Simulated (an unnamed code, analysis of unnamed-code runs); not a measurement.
## Charge state +1 of N_C in C (Fd-3m)

One charge state (+1) of a substitutional impurity in C (Fd-3m), run in a cell of 216 host atoms with 1 C taken out and 1 N put in.

Program: the unnamed code. Level of theory: plane-wave PAW DFT, LDA; relaxation and single points of a defect supercell at fixed charge in a uniform background. Results are calculated unless marked as measured.

## (1) Set-up

The cell holds 216 atoms: 215 C and 1 N. Cell: a = 10.595 Å, b = 10.595 Å, c = 10.595 Å, α = 90.0°, β = 90.0°, γ = 90.0°. It derives from C (space group Fd-3m). Nearest the centre at fractional (0.417, 0.417, 0.417): N109 at 0.00 Å, C106 at 1.53 Å, C108 at 1.53 Å, C107 at 1.53 Å, C105 at 1.53 Å, C110 at 2.50 Å, C111 at 2.50 Å, C112 at 2.50 Å. The cell carries charge +1.

Screening for the image-charge correction: ε∞ = 5.87, ε0 = 5.87, from a response run on this crystal (DFPT, PBEsol) at that run's own cell.

The cell's shortest repeat is 10.6 Å.

## (2) Relaxation, LDA

Random displacements of about 0.05 Å break the site symmetry at the start, so that the relaxation can reach a distorted minimum if there is one. Forces are taken at the zone centre alone. The cell holds 1 electron fewer than the neutral one, with a uniform background that keeps it neutral on the whole.

Contents of qp1.relax_smeared/input.yaml:

```yaml
crystal:
  lattice:
    - [3.53172939, 0.0, 0.0]
    - [0.0, 3.53172939, 0.0]
    - [0.0, 0.0, 3.53172939]
  atoms:
    - { symbol: C, position: [0.0, 0.0, 0.0] }
    - { symbol: C, position: [0.0, 0.5, 0.5] }
    - { symbol: C, position: [0.5, 0.0, 0.5] }
    - { symbol: C, position: [0.5, 0.5, 0.0] }
    - { symbol: C, position: [0.25, 0.25, 0.25] }
    - { symbol: C, position: [0.25, 0.75, 0.75] }
    - { symbol: C, position: [0.75, 0.25, 0.75] }
    - { symbol: C, position: [0.75, 0.75, 0.25] }
  supercell: [3, 3, 3]
  defects: [{ substitution: { at: 108, symbol: "N" } }]
total_charge: 1
basis:
  ecutwfc: 420
  xc_grid: 2
hamiltonian:
  xc: lda
kpoints:
  mp_grid: { grid: [1, 1, 1] }
scf:
  occupations: { method: fermi_dirac, width: 0.01 }
  max_iter: 60
output:
  forces: true
  charged_corrections: { epsilon: 5.87, static_epsilon: 5.87 }
relax:
  f_tol: 0.01
  max_steps: 80
  random_displacement: { amplitude: 0.05, seed: 7 }
checkpoint:
  write: "../qp1.relax_smeared.run"
  compress: false
  write_wavefunctions: true
  write_every: 100000
```

Command:

```console
$ dft run input.yaml --threads 4 --pin off --max-ram 18841MiB --backend cpu --events-out ev --progress --plain --runs-dir out
```

Numbers of over 12 decimals in the logs are rounded to 6 here.

What it wrote:

```text
[... repeated set-up lines and file paths are left out, and long positions are rounded to six places ...]
Engine: dft, aarch64-unknown-linux-gnu
Pseudopotentials: kind: paw
Pseudopotential: C, paw, valence charge 4, recommended cutoff 420 eV (normal), C.paw
Pseudopotential: N, paw, valence charge 5, recommended cutoff 420 eV (normal), N.paw
Functional definition: SPW92
  exchange = slater_x
  correlation = pw_c
Crystal: 216 atoms, lattice volume = 1189.395 Å³
Basis set: ecut = 420 eV, 23127 PW (Γ), exchange–correlation on 144×144×144 points (8 copies of the dense FFT grid, shifted against one another)
Bands: 648, of which v1, the nominal top of the filled ones, is band 432 counted from 1 (431 counted from 0)
Symmetry: 1 space group operations
k-points: 1
Non-local potential: C, projectors of the file, l = 0: 2, l = 1: 2, l = 2: 1
Non-local potential: N, projectors of the file, l = 0: 2, l = 1: 2, l = 2: 1
PAW form: soft (Blöchl's): semilocal exchange-correlation on the pseudo side does not see the compensation charge
PAW frozen core: C, regenerated for the run's functional, and the local potential with it (the file was generated under x = pbe(κ = 0.804, μ = 0.219515), c = pbe(β = 0.066725))
PAW frozen core: N, regenerated for the run's functional, and the local potential with it (the file was generated under x = pbe(κ = 0.804, μ = 0.219515), c = pbe(β = 0.066725))
PAW one-centre angular grid: C, 110 points (default); XC on 64 Gauss nodes
PAW one-centre angular grid: N, 110 points (default); XC on 64 Gauss nodes
Initial density: superposition of atomic densities (neutral atoms scaled as one to the charged cell's electrons: chi_scale 0, normalization atom), corrected by the library's trained network
Initial wavefunctions: pseudopotential atomic-orbital guess
Functional: x = slater, c = lda
SCF iter   1: F=—  HF=-52615.996059 eV  |F-HF|=—  |Δ(HF+E_count)|=         —  Δρ=7.68e-3  dr2=4.06e-1  ethr=1.77e-3  ⟨swp⟩=5.0  Hψ=2646  notcnv=0  defer=125
preconditioner: auto → Resta (q_TF=auto, 2.587 Å⁻¹)  ε∞=4.4  [insulator: Δε(μ)=3.456 eV  Ē_g=17.082 eV  σ=0.010 eV  W_gap=1.00  n_scr=364 (ndim 8)  ℏωp=31.6 eV  f_vac=0.000  D(μ)=0.00/eV (n_scr^D=0)  ε∞_Penn≈4.4]
SCF iter   2: F=—  HF=-52615.906636 eV  |F-HF|=—  |Δ(HF+E_count)|=   8.94e-2  Δρ=4.15e-3  dr2=9.32e-2  ethr=4.70e-5  ⟨swp⟩=2.0  Hψ=1184  notcnv=0  defer=210
SCF iter   3: F=—  HF=-52615.880187 eV  |F-HF|=—  |Δ(HF+E_count)|=   2.64e-2  Δρ=8.96e-4  dr2=6.84e-3  ethr=1.08e-5  ⟨swp⟩=2.0  Hψ=876  notcnv=0  defer=210
SCF iter   4: F=—  HF=-52615.878714 eV  |F-HF|=—  |Δ(HF+E_count)|=   1.47e-3  Δρ=2.13e-4  dr2=4.41e-4  ethr=7.92e-7  ⟨swp⟩=2.0  Hψ=874  notcnv=0  defer=210
SCF iter   5: F=—  HF=-52615.880653 eV  |F-HF|=—  |Δ(HF+E_count)|=   1.94e-3  Δρ=5.63e-5  dr2=1.89e-5  ethr=5.10e-8  ⟨swp⟩=2.0  Hψ=1036  notcnv=0  defer=210
SCF iter   6: F=-52615.880652 eV  HF=-52615.880653 eV  |F-HF|=4.48e-7  |Δ(HF+E_count)|=   4.35e-7  Δρ=1.22e-5  dr2=1.09e-6  ethr=2.89e-10  ⟨swp⟩=4.0  Hψ=1565  notcnv=0
SCF 1 converged in 6 iterations: F = -52615.880652 eV  dr2 = 1.09e-6
  greatest PAW one-centre occupation: 0.771 electrons in one spin orbital (limit 2), on the N atom at site 108 (counted from 0), in its partial waves of l = 0
relax step   1: F+E_penalty+E_count = -52615.88065235 eV  Δ(F+E_penalty+E_count) = +0.000e0 eV  max|allowed force component| = 3.605e0 eV/Å  Δτ_max = 0.0000 Å  (6 SCF iters, dr2 threshold 2.50e-6 eV, accepted)
[... the SCF cycles and remarks between the steps are left out from here to the last step ...]
relax step   2: F+E_penalty+E_count = -52626.21110804 eV  Δ(F+E_penalty+E_count) = -1.033e1 eV  max|allowed force component| = 1.978e0 eV/Å  Δτ_max = 0.0650 Å  (5 SCF iters, dr2 threshold 1.00e-4 eV, accepted)
relax step   3: F+E_penalty+E_count = -52628.64364519 eV  Δ(F+E_penalty+E_count) = -2.433e0 eV  max|allowed force component| = 5.000e-2 eV/Å  Δτ_max = 0.0522 Å  (5 SCF iters, dr2 threshold 1.00e-4 eV, accepted)
relax step   4: F+E_penalty+E_count = -52628.64364850 eV  Δ(F+E_penalty+E_count) = -3.309e-6 eV  max|allowed force component| = 5.005e-2 eV/Å  Δτ_max = 0.0000 Å  (4 SCF iters, accepted)
relax step   5: F+E_penalty+E_count = -52628.64513530 eV  Δ(F+E_penalty+E_count) = -1.487e-3 eV  max|allowed force component| = 2.229e-3 eV/Å  Δτ_max = 0.0017 Å  (5 SCF iters, dr2 threshold 1.57e-7 eV, accepted)
iter 1 solved again at ethr=1.00e-12 eV; its pass at ethr=3.10e-3 eV (dr2=7.14e-9 eV) is discarded
SCF iter   1: F=—  HF=-52628.645135 eV  |F-HF|=—  |Δ(HF+E_count)|=         —  Δρ=8.46e-7  dr2=7.09e-9  ethr=1.00e-12  ⟨swp⟩=3.0  Hψ=2389  notcnv=0  defer=210
SCF iter   2: F=-52628.645135 eV  HF=-52628.645135 eV  |F-HF|=4.29e-10  |Δ(HF+E_count)|=  9.02e-10  Δρ=4.40e-7  dr2=1.57e-9  ethr=1.00e-12  ⟨swp⟩=2.0  Hψ=1084  notcnv=0
SCF 6 converged in 2 iterations: F = -52628.645135 eV  dr2 = 1.57e-9
relax step   6: F+E_penalty+E_count = -52628.64513530 eV  Δ(F+E_penalty+E_count) = -2.299e-9 eV  max|allowed force component| = 2.228e-3 eV/Å  Δτ_max = 0.0000 Å  (2 SCF iters, accepted)
NSCF: frozen V_eff on 1 k-points
the band table was solved once a step of the walk had ended and its energy, with any forces and stress, was formed, with the checks that follow a solve (2608 applications of the Hamiltonian). They found nothing against the state; [...]
SCF converged after 2 iterations
Free energy (F): -52628.645135 eV
Harris-Foulkes:  -52628.645135 eV  (|F-HF|=4.29e-10)
Internal energy: -52628.645135 eV  (E = F + TS)
E sigma→0 (E₀):  -52628.645135 eV
Fermi energy:    15.442991 eV
--- Per-component energies (eV) ---
  E_band       = 3882.603590
  E_kinetic    = 20159.408946
  E_local      = -13284.481227  (includes V_loc(G=0)·N_el)
  E_nonlocal   = 6035.747751
  E_hartree    = 2851.188659
  E_xc         = -10495.336052
  E_vxc        = -13068.418204  (∫ρ·V_xc dr)
  E_paw        = -19865.795859  (= ΣΔE_a)
  E_vpaw       = -1662.032939  (= ΣTr[D̂ρ^β])
  E_aug_tail   = 0.001929  (compensation charges beyond the density's cutoff)
  E_ewald      = -38042.968315
  E_core_change = 13.589032  (= ΣΔE_core)
  E_smearing   = -0.000000  (= −TS)
  E_closure    = 0.000000  (closes the sum)
  E_deformation_potential = 22.202820  (in the stress; not in F)
  Σ components = -52628.645135   (vs F -52628.645135, Δ=0.00e0)
--- Forces (eV/Å), atoms counted from 1 ---
  atom   1  C     -0.00040000    -0.00004789    -0.00033979
  atom   2  C      0.00022040     0.00013265    -0.00024422
  [... 36 atoms left out ...]
  atom  39  C     -0.00033307     0.00062688     0.00070007
  atom  40  C      0.00025837    -0.00013944    -0.00014065
  [... 64 atoms left out ...]
  atom 105  C      0.00156462     0.00070563     0.00172222
  atom 106  C      0.00117130    -0.00098050    -0.00150171
  atom 107  C     -0.00142518     0.00176359    -0.00136824
  atom 108  C     -0.00104855    -0.00222821     0.00096641
  atom 109  N     -0.00062100     0.00032642     0.00074985
  atom 110  C     -0.00077976     0.00055294     0.00023073
  atom 111  C      0.00022032     0.00036718     0.00035020
  atom 112  C      0.00043747     0.00021213     0.00002880
  [... 104 atoms left out ...]
  max |Σ_I F_I| component: 5.93e-6 eV/Å
--- Charged-cell corrections in eV (Makov–Payne, q = +1.000 e, ε = 5.870) ---
  F (periodic)     = -52628.645135  (uncorrected; the corrections below are reported, never added to it)
  E_corr1          = +0.328458  (monopole, q²α_M/2εL)
  F Makov-Payne    = -52628.316677  (F + E_corr1; no measured alignment; for a localised charge, not one spread in a band: unchecked)
  no potential alignment in this run, which stands beside a crystal: run the host's input off dft write-host-input, and read the two finished runs by dft place-levels (neither reads a slab, a wire or a sheet, whose cell leaves a vacuum)
--- Band table (eV) ---
  k-point 0: bands = ["-8.8524", "-7.8644", "-7.0901", "-7.0901", [... 640 left out ...] "24.3697", "24.3697", "24.3901", "24.3901"]
--- Relaxed structure (6 steps of the walk, 6 accepted, 0 SCFs on fresh bases) ---
  F+E_penalty+E_count = -52628.64513530 eV   max|allowed force component| = 2.228e-3 eV/Å
  atoms:
    - { symbol: C, position: [0.000161, 0.000160, 6.75648784843892e-5] }
    - { symbol: C, position: [0.000160, 0.166808, 0.166714] }
    [... 36 atoms left out ...]
    - { symbol: C, position: [0.250358, 0.416211, 0.583229] }
    - { symbol: C, position: [0.250355, 0.583323, 0.416122] }
    [... 64 atoms left out ...]
    - { symbol: C, position: [0.332995, 0.332996, 0.332898] }
    - { symbol: C, position: [0.332998, 0.500681, 0.500589] }
    - { symbol: C, position: [0.500685, 0.332991, 0.500589] }
    - { symbol: C, position: [0.500683, 0.500686, 0.332901] }
    - { symbol: N, position: [0.416842, 0.416837, 0.416742] }
    - { symbol: C, position: [0.417468, 0.583321, 0.583229] }
    - { symbol: C, position: [0.583325, 0.417460, 0.583229] }
    - { symbol: C, position: [0.583324, 0.583323, 0.417371] }
    [... 104 atoms left out ...]
```

Wall time 96 s (4 threads of Arm Neoverse V2, shared host); peak memory 2.4 GiB.

The steps of the relaxation:

| step | energy less that of the first step (eV) | largest force component (eV/Å) |
| --- | --- | --- |
| 1 | 0.0000 | 3.6045 |
| 2 | -10.3305 | 1.9776 |
| 3 | -12.7630 | 0.0500 |
| 4 | -12.7630 | 0.0501 |
| 5 | -12.7645 | 0.0022 |
| 6 | -12.7645 | 0.0022 |

The largest force component ends at 0.0022 eV/Å, within the tolerance of 0.01 eV/Å. The energy fell by 12.76 eV, counted from the randomly displaced start.

Neighbours of N109 at the end:

| atom | distance (Å) |
| --- | --- |
| C108 | 1.539 |
| C105 | 1.539 |
| C106 | 1.539 |
| C107 | 1.539 |
| C78 | 2.495 |
| C102 | 2.495 |
| C103 | 2.495 |
| C112 | 2.495 |
| C88 | 2.495 |
| C16 | 2.495 |
| C111 | 2.495 |
| C110 | 2.495 |
| C31 | 2.495 |
| C39 | 2.495 |
| C86 | 2.495 |
| C40 | 2.495 |

(Part 1 of 2 ends here.)

[Logs are printed without paths, hosts, clocks, repeated set-up lines and the standing remarks that a program may print on its own settings, such as how far it seeks lower states.]

[Hosts, paths, dates, database ids (printed as entryN), source tags and the programs' standing remarks are cut or masked in the printed files.]

[A defect's name tells the site on which it was built; relaxed atoms can leave that site.]

[For some hosts the program warned that the k-mesh of the response run may be too coarse for force constants and the static dielectric constant; such warnings are not shown here.]
